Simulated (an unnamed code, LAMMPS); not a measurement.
# Settings and their price: glassy 63SiO2-23Al2O3-7K2O-7BaO (mol %) (146 atoms)

Density of this cell: 2.86 g/cm³. The cell holds 146 atoms: 27 Si, 20 Al, 6 K, 3 Ba and 90 O. Cell: a = 12.519 Å, b = 12.519 Å, c = 12.519 Å, α = 90.0°, β = 90.0°, γ = 90.0°. 146 atoms (27 Si, 20 Al, 6 K, 3 Ba, 90 O) placed at random at 2.72 g/cm³, melted at 4000 K for 10 ps at fixed volume with the Morse and Coulomb pair potential with partial charges (Pedone, Malavasi, Menziani, Cormack and Segre, J. Phys. Chem. B 110, 11780 (2006)). Quenched from 4000 K to 300 K at 250 K/ps and fixed volume, held 10 ps at zero pressure, then minimised at fixed cell.

Geometry: as built.

Reference run: Kohn-Sham DFT, PBE, PAW (set soft_2), plane waves (unnamed code), cutoff 420 eV, Γ point, fixed occupations.

| Quantity | Value |
| --- | --- |
| r.m.s. force component | 0.7579 eV/Å |
| pressure | 8.066 GPa |
| gap (highest filled to lowest empty level) | 3.091 eV |
| SCF cycles | 9 |
| time | 2.1 min on 4 threads of Arm Neoverse N1, shared host |

Variants, in no order:
A. dispersion D3(BJ)+ATM
B. charge -1 (smearing 0.025 eV, spin polarised)
C. functional revPBE
D. functional r2SCAN (500 eV)

**Question.** Rank the variants by how far their forces lie from the reference's, least first.

A, C, B, D.

```tsv
variant	Δ force, r.m.s. (meV/Å)	share of r.m.s. force (%)
A. dispersion D3(BJ)+ATM	8.58	1.13
C. functional revPBE	43.1	5.68
B. charge -1 (smearing 0.025 eV, spin polarised)	79.7	10.5
D. functional r2SCAN (500 eV)	122	16.0
```

[Logs are printed without paths, hosts, clocks, repeated set-up lines and the standing remarks that a program may print on its own settings, such as how far it seeks lower states.]

[Hosts, paths, dates, database ids (printed as entryN), source tags and the programs' standing remarks are cut or masked in the printed files.]
